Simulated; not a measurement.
**SnO2 (P4_2/mnm): O_i (4-fold void), q = 0**

Aim: the structure, spin and electronic states of O_i (4-fold void) in SnO2 (P4_2/mnm) with charge 0. The model is a cell of 72 host atoms with 1 O put in.

Main program and level: unnamed code; plane-wave PAW DFT, r2SCAN; relaxation and single points of a defect supercell.

**1. Starting point**

The cell holds 73 atoms: 24 Sn and 49 O. Its edges and angles: a = 9.516 Å, b = 9.516 Å, c = 9.602 Å, α = 90.0°, β = 90.0°, γ = 90.0°. It derives from SnO2 (space group P4_2/mnm). Nearest the centre at fractional (0.000, 0.250, 0.750): O73 at 0.00 Å, O17 at 1.90 Å, O15 at 1.90 Å, O54 at 1.90 Å, O52 at 1.90 Å, Sn32 at 2.51 Å, Sn14 at 2.51 Å, Sn49 at 2.51 Å.

Known beforehand: the electronic dielectric constant, (4.60, 4.60, 4.91), and the static one, (13.48, 13.48, 10.42), from a response run on this crystal (DFPT, PBEsol) at that run's own cell.

The cell's shortest repeat is 9.5 Å.

Spin is on, and the cell's moment is fixed at 2 μB.

**2. Relaxing the atoms, r2SCAN**

Random displacements of about 0.05 Å break the site symmetry at the start, so that the relaxation can reach a distorted minimum if there is one. Forces are taken at one point at (¼, ¼, ¼). The moment is locked at 2 μB to get this spin state; other moments, where tried, are runs of their own.

File q0_M2.relax/input.yaml:

```yaml
crystal:
  lattice:
    - [9.51550307, 0.0, 0.0]
    - [0.0, 9.51550307, 0.0]
    - [0.0, 0.0, 9.60204439]
  atoms:
    - { symbol: Sn, position: [0.25, 0.25, 0.16666667] }
    - { symbol: Sn, position: [0.0, 0.0, 0.0] }
    - { symbol: O, position: [0.09702862, 0.40297138, 0.16666667] }
    - { symbol: O, position: [0.40297138, 0.09702862, 0.16666667] }
    - { symbol: O, position: [0.15297138, 0.15297138, 0.0] }
    - { symbol: O, position: [0.34702862, 0.34702862, 0.0] }
    - { symbol: Sn, position: [0.25, 0.25, 0.5] }
    - { symbol: Sn, position: [0.0, 0.0, 0.33333333] }
    - { symbol: O, position: [0.09702862, 0.40297138, 0.5] }
    - { symbol: O, position: [0.40297138, 0.09702862, 0.5] }
    - { symbol: O, position: [0.15297138, 0.15297138, 0.33333333] }
    - { symbol: O, position: [0.34702862, 0.34702862, 0.33333333] }
    - { symbol: Sn, position: [0.25, 0.25, 0.83333333] }
    - { symbol: Sn, position: [0.0, 0.0, 0.66666667] }
    - { symbol: O, position: [0.09702862, 0.40297138, 0.83333333] }
    - { symbol: O, position: [0.40297138, 0.09702862, 0.83333333] }
    - { symbol: O, position: [0.15297138, 0.15297138, 0.66666667] }
    - { symbol: O, position: [0.34702862, 0.34702862, 0.66666667] }
    - { symbol: Sn, position: [0.25, 0.75, 0.16666667] }
    - { symbol: Sn, position: [0.0, 0.5, 0.0] }
    - { symbol: O, position: [0.09702862, 0.90297138, 0.16666667] }
    - { symbol: O, position: [0.40297138, 0.59702862, 0.16666667] }
    - { symbol: O, position: [0.15297138, 0.65297138, 0.0] }
    - { symbol: O, position: [0.34702862, 0.84702862, 0.0] }
    - { symbol: Sn, position: [0.25, 0.75, 0.5] }
    - { symbol: Sn, position: [0.0, 0.5, 0.33333333] }
    - { symbol: O, position: [0.09702862, 0.90297138, 0.5] }
    - { symbol: O, position: [0.40297138, 0.59702862, 0.5] }
    - { symbol: O, position: [0.15297138, 0.65297138, 0.33333333] }
    - { symbol: O, position: [0.34702862, 0.84702862, 0.33333333] }
    - { symbol: Sn, position: [0.25, 0.75, 0.83333333] }
    - { symbol: Sn, position: [0.0, 0.5, 0.66666667] }
    - { symbol: O, position: [0.09702862, 0.90297138, 0.83333333] }
    - { symbol: O, position: [0.40297138, 0.59702862, 0.83333333] }
    - { symbol: O, position: [0.15297138, 0.65297138, 0.66666667] }
    - { symbol: O, position: [0.34702862, 0.84702862, 0.66666667] }
    - { symbol: Sn, position: [0.75, 0.25, 0.16666667] }
    - { symbol: Sn, position: [0.5, 0.0, 0.0] }
    - { symbol: O, position: [0.59702862, 0.40297138, 0.16666667] }
    - { symbol: O, position: [0.90297138, 0.09702862, 0.16666667] }
    - { symbol: O, position: [0.65297138, 0.15297138, 0.0] }
    - { symbol: O, position: [0.84702862, 0.34702862, 0.0] }
    - { symbol: Sn, position: [0.75, 0.25, 0.5] }
    - { symbol: Sn, position: [0.5, 0.0, 0.33333333] }
    - { symbol: O, position: [0.59702862, 0.40297138, 0.5] }
    - { symbol: O, position: [0.90297138, 0.09702862, 0.5] }
    - { symbol: O, position: [0.65297138, 0.15297138, 0.33333333] }
    - { symbol: O, position: [0.84702862, 0.34702862, 0.33333333] }
    - { symbol: Sn, position: [0.75, 0.25, 0.83333333] }
    - { symbol: Sn, position: [0.5, 0.0, 0.66666667] }
    - { symbol: O, position: [0.59702862, 0.40297138, 0.83333333] }
    - { symbol: O, position: [0.90297138, 0.09702862, 0.83333333] }
    - { symbol: O, position: [0.65297138, 0.15297138, 0.66666667] }
    - { symbol: O, position: [0.84702862, 0.34702862, 0.66666667] }
    - { symbol: Sn, position: [0.75, 0.75, 0.16666667] }
    - { symbol: Sn, position: [0.5, 0.5, 0.0] }
    - { symbol: O, position: [0.59702862, 0.90297138, 0.16666667] }
    - { symbol: O, position: [0.90297138, 0.59702862, 0.16666667] }
    - { symbol: O, position: [0.65297138, 0.65297138, 0.0] }
    - { symbol: O, position: [0.84702862, 0.84702862, 0.0] }
    - { symbol: Sn, position: [0.75, 0.75, 0.5] }
    - { symbol: Sn, position: [0.5, 0.5, 0.33333333] }
    - { symbol: O, position: [0.59702862, 0.90297138, 0.5] }
    - { symbol: O, position: [0.90297138, 0.59702862, 0.5] }
    - { symbol: O, position: [0.65297138, 0.65297138, 0.33333333] }
    - { symbol: O, position: [0.84702862, 0.84702862, 0.33333333] }
    - { symbol: Sn, position: [0.75, 0.75, 0.83333333] }
    - { symbol: Sn, position: [0.5, 0.5, 0.66666667] }
    - { symbol: O, position: [0.59702862, 0.90297138, 0.83333333] }
    - { symbol: O, position: [0.90297138, 0.59702862, 0.83333333] }
    - { symbol: O, position: [0.65297138, 0.65297138, 0.66666667] }
    - { symbol: O, position: [0.84702862, 0.84702862, 0.66666667] }
    - { symbol: O, position: [0.0, 0.25, 0.75] }
  host:
    repeats: [2, 2, 3]
    atoms:
      - { symbol: Sn, position: [0.5, 0.5, 0.5] }
      - { symbol: Sn, position: [0.0, 0.0, 0.0] }
      - { symbol: O, position: [0.19405723, 0.80594277, 0.5] }
      - { symbol: O, position: [0.80594277, 0.19405723, 0.5] }
      - { symbol: O, position: [0.30594277, 0.30594277, 0.0] }
      - { symbol: O, position: [0.69405723, 0.69405723, 0.0] }
basis:
  ecutwfc: 500
  xc_grid: 2
hamiltonian:
  xc: r2scan
  pseudopotentials: { kind: paw, paw: { folder: soft_1 } }
kpoints:
  mp_grid: { grid: [1, 1, 1], shift: [0.25, 0.25, 0.25] }
magnetization:
  spin_polarized: true
  initial_magnetization: 2
  spin_locking: { lock_magnetization: hard }
scf:
  occupations: { method: fixed }
  max_iter: 80
output:
  forces: true
  charged_corrections:
    epsilon: [4.6, 4.6, 4.91]
    static_epsilon: [13.48, 13.48, 10.42]
    defect_position: [0.0, 0.25, 0.75]
relax:
  f_tol: 0.02
  max_steps: 80
  random_displacement: { amplitude: 0.05, seed: 4457 }
checkpoint:
  write: "../q0_M2.relax.run"
  compress: false
  write_wavefunctions: true
  write_every: 100000
```

On the command line:

```bash
$ dft run input.yaml --threads 4 --pin off --max-ram 15073MiB --backend cpu --events-out ev --progress --plain --runs-dir out
```

Numbers of over 12 decimals in the logs are rounded to 6 here.

Output:

```text
[... repeated set-up lines and file paths are left out, and long positions are rounded to six places ...]
Warning: This run holds its total moment fixed (magnetization.spin_locking.lock_magnetization: hard) and mixes its density by anderson or broyden (scf.mixing.algorithm, typed or taken by auto). [...]
Engine: dft, aarch64-unknown-linux-gnu
Pseudopotentials: kind: paw
Pseudopotential: Sn, paw, valence charge 14, recommended cutoff 500 eV (meta_gga), soft_1/Sn.paw
Pseudopotential: O, paw, valence charge 6, recommended cutoff 500 eV (meta_gga), soft_1/O.paw
Functional definition: r2SCAN
  parameter k0 = 0.174
  parameter k1 = 0.065
  parameter a1 = 4.9479
  exchange = r2scan_x(k0 = k0, k1 = k1, a1 = a1)
  correlation = r2scan_c
Crystal: 73 atoms, lattice volume = 869.415 Å³
Basis set: ecut = 500 eV, 22119 PW (Γ), exchange–correlation on 144×144×144 points (8 copies of the dense FFT grid, shifted against one another)
Bands: 389, of which v1, the nominal top of the filled ones, is band 315 counted from 1 (314 counted from 0)
Symmetry: 1 space group operations
k-points: 1
Non-local potential: Sn, projectors of the file, l = 0: 2, l = 1: 2, l = 2: 2, l = 3: 1
Non-local potential: O, projectors of the file, l = 0: 2, l = 1: 2, l = 2: 1
PAW form: soft (Blöchl's): semilocal exchange-correlation on the pseudo side does not see the compensation charge
PAW frozen core: Sn, regenerated for the run's functional (the file was generated under x = pbe(κ = 0.804, μ = 0.219515), c = pbe(β = 0.066725))
PAW frozen core: O, regenerated for the run's functional (the file was generated under x = pbe(κ = 0.804, μ = 0.219515), c = pbe(β = 0.066725))
PAW one-centre angular grid: Sn, 590 points (default); XC on 160 Gauss nodes
PAW one-centre angular grid: O, 302 points (default); XC on 160 Gauss nodes
Initial density: superposition of atomic densities (chi_scale 0.1, normalization cell, long waves kept (reshape's long-wave potential 0.26 eV rms))
Starting moments: Σ|m| = 2 μB on 73 of 73 sites
Initial wavefunctions: pseudopotential atomic-orbital guess
Functional: x = r2scan, c = r2scan; τ floored in thin density (d = 2e-4 eV/Å³)
SCF iter   1: F=—  HF=-172793.705162 eV  |F-HF|=—  |Δ(HF+E_count)|=         —  Δρ=5.39e-2 (↑4.54e-2 ↓5.39e-2)  dr2=1.04e2  dr2_τ=1.93e0  dr2_m=7.23e-1  M=2.000 μB ∫|m|=2.027 μB  β_m=1.20  ethr=3.10e-3  ⟨swp⟩=4.0  Hψ=2502  notcnv=0  defer=140
preconditioner: auto → Resta (q_TF=auto, 2.586 Å⁻¹)  ε∞=3.2  [insulator: Δε(μ)=0.117 eV  Ē_g=21.096 eV  n_scr=250 (ndim 8)  ℏωp=31.6 eV  f_vac=0.000  ε∞_Penn≈3.2]
spin=Collinear: Resta preconditioning applied to the charge; magnetization (m = ρ↑ − ρ↓) channel mixes plain (no charge-response kernel on spin).
SCF iter   2: F=—  HF=-172787.702103 eV  |F-HF|=—  |Δ(HF+E_count)|=    6.00e0  Δρ=3.54e-2 (↑3.54e-2 ↓3.29e-2)  dr2=2.90e1  dr2_τ=7.65e-1  dr2_m=8.54e-1  M=2.000 μB ∫|m|=2.189 μB  β_m=1.20  ethr=3.10e-3  ⟨swp⟩=3.5  Hψ=1489  notcnv=0  defer=142  κ⁻¹=1.0e0(r=1)
SCF iter   3: F=—  HF=-172786.784514 eV  |F-HF|=—  |Δ(HF+E_count)|=   9.18e-1  Δρ=2.37e-2 (↑2.37e-2 ↓2.25e-2)  dr2=1.24e1  dr2_τ=1.05e-1  dr2_m=2.02e-1  M=2.000 μB ∫|m|=2.224 μB  β_m=1.20  ethr=3.10e-3  ⟨swp⟩=2.5  Hψ=1362  notcnv=0  defer=143  κ⁻¹=3.1e-2(r=2)
SCF iter   4: F=—  HF=-172787.090073 eV  |F-HF|=—  |Δ(HF+E_count)|=   3.06e-1  Δρ=1.28e-2 (↑1.28e-2 ↓1.11e-2)  dr2=2.65e0  dr2_τ=4.44e-2  dr2_m=8.11e-2  M=2.000 μB ∫|m|=2.213 μB  β_m=1.20  ethr=1.96e-3  ⟨swp⟩=2.5  Hψ=1198  notcnv=0  defer=140  κ⁻¹=1.0e-2(r=3)
SCF iter   5: F=—  HF=-172787.679246 eV  |F-HF|=—  |Δ(HF+E_count)|=   5.89e-1  Δρ=6.74e-3 (↑6.74e-3 ↓6.22e-3)  dr2=7.16e-1  dr2_τ=1.62e-2  dr2_m=1.09e-2  M=2.000 μB ∫|m|=2.203 μB  β_m=1.20  ethr=4.21e-4  ⟨swp⟩=2.0  Hψ=1195  notcnv=0  defer=139  κ⁻¹=3.1e-3(r=4)
SCF iter   6: F=—  HF=-172787.842274 eV  |F-HF|=—  |Δ(HF+E_count)|=   1.63e-1  Δρ=2.56e-3 (↑2.46e-3 ↓2.56e-3)  dr2=9.44e-2  dr2_τ=3.00e-3  dr2_m=1.93e-3  M=2.000 μB ∫|m|=2.167 μB  β_m=1.20  ethr=1.14e-4  ⟨swp⟩=2.5  Hψ=989  notcnv=0  defer=144  κ⁻¹=5.8e-4(r=5)
SCF iter   7: F=—  HF=-172787.875917 eV  |F-HF|=—  |Δ(HF+E_count)|=   3.36e-2  Δρ=1.01e-3 (↑1.01e-3 ↓8.78e-4)  dr2=1.63e-2  dr2_τ=4.50e-4  dr2_m=6.53e-4  M=2.000 μB ∫|m|=2.161 μB  β_m=1.20  ethr=1.50e-5  ⟨swp⟩=2.0  Hψ=1142  notcnv=0  defer=144  κ⁻¹=8.9e-5(r=6)
SCF iter   8: F=—  HF=-172787.881668 eV  |F-HF|=—  |Δ(HF+E_count)|=   5.75e-3  Δρ=5.31e-4 (↑5.17e-4 ↓5.31e-4)  dr2=4.50e-3  dr2_τ=1.08e-4  dr2_m=2.71e-5  M=2.000 μB ∫|m|=2.161 μB  β_m=1.20  ethr=2.59e-6  ⟨swp⟩=2.5  Hψ=987  notcnv=0  defer=144  κ⁻¹=1.2e-5(r=7)
SCF iter   9: F=—  HF=-172787.885137 eV  |F-HF|=—  |Δ(HF+E_count)|=   3.47e-3  Δρ=2.05e-4 (↑1.93e-4 ↓2.05e-4)  dr2=5.99e-4  dr2_τ=1.51e-5  dr2_m=1.13e-5  M=2.000 μB ∫|m|=2.160 μB  β_m=1.20  ethr=7.15e-7  ⟨swp⟩=2.0  Hψ=1159  notcnv=0  defer=144  κ⁻¹=3.0e-6(r=8)
SCF iter  10: F=—  HF=-172787.885471 eV  |F-HF|=—  |Δ(HF+E_count)|=   3.34e-4  Δρ=9.13e-5 (↑8.90e-5 ↓9.13e-5)  dr2=1.92e-4  dr2_τ=3.05e-6  dr2_m=2.87e-6  M=2.000 μB ∫|m|=2.160 μB  β_m=1.20  ethr=9.51e-8  ⟨swp⟩=2.0  Hψ=1104  notcnv=0  defer=144  κ⁻¹=4.6e-6(r=8)
[...]
relax step   6: F+E_penalty+E_count = -172792.69908864 eV  Δ(F+E_penalty+E_count) = -4.166e-2 eV  max|allowed force component| = 1.223e-1 eV/Å  Δτ_max = 0.0637 Å  (12 SCF iters, accepted)
relax step   7: F+E_penalty+E_count = -172792.69279920 eV  Δ(F+E_penalty+E_count) = +6.289e-3 eV  max|allowed force component| = 3.262e-1 eV/Å  Δτ_max = 0.1000 Å  (9 SCF iters, dr2 threshold 3.04e-6 eV, rejected (line search))
relax step   8: F+E_penalty+E_count = -172792.70314024 eV  Δ(F+E_penalty+E_count) = -4.052e-3 eV  max|allowed force component| = 3.153e-2 eV/Å  Δτ_max = 0.0488 Å  (11 SCF iters, accepted)
relax step   9: F+E_penalty+E_count = -172792.70332866 eV  Δ(F+E_penalty+E_count) = -1.884e-4 eV  max|allowed force component| = 2.358e-2 eV/Å  Δτ_max = 0.0063 Å  (8 SCF iters, accepted)
[...]
relax step  10: F+E_penalty+E_count = -172792.70343798 eV  Δ(F+E_penalty+E_count) = -1.093e-4 eV  max|allowed force component| = 1.700e-2 eV/Å  Δτ_max = 0.0112 Å  (8 SCF iters, accepted)
NSCF: frozen V_eff on 1 k-points
the band table was solved once a step of the walk had ended and its energy, with any forces and stress, was formed, with the checks that follow a solve (3349 applications of the Hamiltonian). They found nothing against the state; [...]
iter 1 solved again at ethr=9.15e-12 eV; its pass at ethr=3.10e-3 eV (dr2=5.76e-8 eV) is discarded
SCF iter   1: F=—  HF=-172792.703438 eV  |F-HF|=—  |Δ(HF+E_count)|=         —  Δρ=2.17e-6 (↑1.69e-6 ↓2.17e-6)  dr2=5.74e-8  dr2_τ=2.48e-9  dr2_m=4.56e-9  M=2.000 μB ∫|m|=2.300 μB  β_m=1.20  ethr=9.15e-12  ⟨swp⟩=1.0  Hψ=2164  notcnv=0
SCF iter   2: F=-172792.703438 eV  HF=-172792.703438 eV  |F-HF|=3.07e-8  |Δ(HF+E_count)|=   3.30e-8  Δρ=1.29e-6 (↑1.27e-6 ↓1.29e-6)  dr2=2.93e-8  dr2_τ=6.82e-10  dr2_m=6.74e-11  M=2.000 μB ∫|m|=2.300 μB  ethr=9.11e-12  ⟨swp⟩=3.0  Hψ=1758  notcnv=0
SCF 11 converged in 2 iterations: F = -172792.703438 eV  dr2 = 2.93e-8
NSCF: frozen V_eff on 1 k-points
the band table was solved once a step of the walk had ended and its energy, with any forces and stress, was formed, with the checks that follow a solve (2455 applications of the Hamiltonian). They found nothing against the state; [...]
SCF converged after 2 iterations
Stability not checked: this state was not tested for a lower state beside it, because the mixer in use, unlike msr1, does not test its closes by its own steps (another_mixer; see scf.mixing.algorithm and scf.lower_state_search)
Magnetization: 2.0000 μB (316.0000 up, 314.0000 down)
Absolute magnetization: 2.3042 μB (∫|ρ↑−ρ↓|, with the PAW one-centre terms)
Spin contamination: 0.0189 ħ² per cell (⟨S²⟩ above its minimum at these occupations)
Per-site moments (μB) at R_I (Å): [(7.16949028189298e-6, 0.848681), (-0.000155737, 0.845776), (-0.000806573, 0.848681), [... 70 left out ...]
Free energy (F): -172792.703438 eV
Harris-Foulkes:  -172792.703438 eV  (|F-HF|=3.07e-8)
Internal energy: -172792.703438 eV  (E = F + TS)
E sigma→0 (E₀):  -172792.703438 eV
Fermi energy:    9.061514 (↑ 8.931877, ↓ 9.061514) eV
--- Per-component energies (eV) ---
  E_band       = -1864.117959
  E_kinetic    = 12425.417831
  E_local      = -38128.819920  (includes V_loc(G=0)·N_el)
  E_nonlocal   = 6028.683825
  E_hartree    = 17388.107238
  E_xc         = -6224.937282
  E_vxc        = -7011.235721  (∫ρ·V_xc dr)
  E_paw        = -113686.683213  (= ΣΔE_a)
  E_vpaw       = -10393.811795  (= ΣTr[D̂ρ^β])
  E_aug_tail   = 0.015198  (compensation charges beyond the density's cutoff)
  E_vtau       = 439.417654  (kinetic-family band-sum trace: ∫τ·v_τ [+ j·A + Jᵃ·Aᵃ] dr)
  E_ewald      = -50610.569708
  E_core_change = 16.082594  (= ΣΔE_core)
  E_smearing   = -0.000000  (= −TS)
  E_closure    = -0.000000  (closes the sum)
  Σ components = -172792.703438   (vs F -172792.703438, Δ=0.00e0)
--- Forces (eV/Å), atoms counted from 1 ---
  atom   1  Sn     0.00109730    -0.00440283     0.00011979
  atom   2  Sn     0.00127394     0.00055641    -0.00214080
  [... 10 atoms left out ...]
  atom  13  Sn    -0.00984735     0.00050078    -0.00413473
  atom  14  Sn     0.00006337     0.01698440     0.00368506
  atom  15  O     -0.00174550     0.00321581    -0.00059710
  [... 1 atom left out ...]
  atom  17  O      0.00734158    -0.00086679    -0.00071911
  [... 14 atoms left out ...]
  atom  32  Sn     0.00697510     0.00144156     0.01383963
  [... 9 atoms left out ...]
  atom  42  O     -0.00079295    -0.00134230    -0.00397725
  [... 6 atoms left out ...]
  atom  49  Sn     0.01196303     0.00033780    -0.00208287
  [... 2 atoms left out ...]
  atom  52  O      0.00835631     0.00551035     0.00175584
  [... 1 atom left out ...]
  atom  54  O      0.00221833     0.00528370     0.00286949
  [... 18 atoms left out ...]
  atom  73  O     -0.01205286    -0.00592717     0.00398359
  max |Σ_I F_I| component: 2.21e-3 eV/Å
--- Band table (eV) ---
  k-point 0 ↑: bands = ["-12.6356", "-12.6185", "-12.5852", "-12.5399", [... 381 left out ...] "20.9669", "21.0288", "21.0461", "21.1500"]
  k-point 0 ↓: bands = ["-12.6213", "-12.6063", "-12.5713", "-12.5123", [... 381 left out ...] "20.9787", "21.0422", "21.0685", "21.1625"]
--- Relaxed structure (10 steps of the walk, 8 accepted, 0 SCFs on fresh bases) ---
  F+E_penalty+E_count = -172792.70343798 eV   max|allowed force component| = 1.700e-2 eV/Å
  atoms:
    - { symbol: Sn, position: [0.249637, 0.247995, 0.165836] }
    - { symbol: Sn, position: [0.000942, -0.004828, 0.002255] }
    [... 10 atoms left out ...]
    - { symbol: Sn, position: [0.254132, 0.247948, 0.832296] }
    - { symbol: Sn, position: [0.002393, -0.002449, 0.668189] }
    - { symbol: O, position: [0.117975, 0.422021, 0.836600] }
    [... 1 atom left out ...]
    - { symbol: O, position: [0.169653, 0.137648, 0.665933] }
    [... 14 atoms left out ...]
    - { symbol: Sn, position: [0.000839, 0.504180, 0.665560] }
    [... 9 atoms left out ...]
    - { symbol: O, position: [0.845138, 0.351762, 0.004694] }
    [... 6 atoms left out ...]
    - { symbol: Sn, position: [0.752435, 0.252568, 0.834940] }
    [... 2 atoms left out ...]
    - { symbol: O, position: [0.883149, 0.068131, 0.836930] }
    [... 1 atom left out ...]
    - { symbol: O, position: [0.817877, 0.380309, 0.650776] }
    [... 18 atoms left out ...]
    - { symbol: O, position: [-0.034596, 0.270919, 0.768404] }
```

Elapsed: 11 min, on 4 threads of Arm Neoverse V2, shared host; peak memory 4.9 GiB; 44 min of CPU time.

The steps of the relaxation:

| step | energy less that of the first step (eV) | largest force component (eV/Å) |
| --- | --- | --- |
| 1 | 0.0000 | 4.3147 |
| 2 | -3.6528 | 1.5654 |
| 3 | -4.6731 | 0.4957 |
| 4 | -4.7719 | 0.2716 |
| 5 | -4.7128 | 0.7008 |
| 6 | -4.8136 | 0.1224 |
| 7 | -4.8073 | 0.3262 |
| 8 | -4.8176 | 0.0315 |
| 9 | -4.8178 | 0.0236 |
| 10 | -4.8179 | 0.0170 |

Relaxation steps 5, 7 were tried and not accepted.

The atoms that moved most (Å, from the sites as typed, ahead of the random displacement, the mean shift of all atoms taken out):

| atom | dx | dy | dz | length |
| --- | --- | --- | --- | --- |
| O54 | -0.281 | 0.317 | -0.157 | 0.452 |
| O73 | -0.333 | 0.199 | 0.172 | 0.425 |
| O52 | -0.193 | -0.275 | 0.030 | 0.337 |
| O15 | 0.195 | 0.181 | 0.027 | 0.268 |
| O17 | 0.155 | -0.146 | -0.012 | 0.213 |
| O45 | -0.070 | -0.040 | -0.037 | 0.089 |
| O64 | 0.059 | 0.055 | -0.035 | 0.088 |
| O60 | 0.027 | -0.065 | 0.022 | 0.074 |

The largest force component ends at 0.0170 eV/Å, within the tolerance of 0.02 eV/Å. The energy fell by 4.82 eV, counted from the randomly displaced start.

Neighbours of O73 at the end:

| atom | distance (Å) |
| --- | --- |
| O54 | 2.081 |
| Sn49 | 2.132 |
| O15 | 2.146 |
| O52 | 2.184 |
| Sn32 | 2.453 |
| O17 | 2.521 |
| O42 | 2.655 |
| Sn14 | 2.796 |
| Sn13 | 2.824 |

[end of part 1 of 2]

[Logs are printed without paths, hosts, clocks, repeated set-up lines and the standing remarks that a program may print on its own settings, such as how far it seeks lower states.]

[Hosts, paths, dates, database ids (printed as entryN), source tags and the programs' standing remarks are cut or masked in the printed files.]

[A defect's name tells the site on which it was built; relaxed atoms can leave that site.]

[For some hosts the program warned that the k-mesh of the response run may be too coarse for force constants and the static dielectric constant; such warnings are not shown here.]
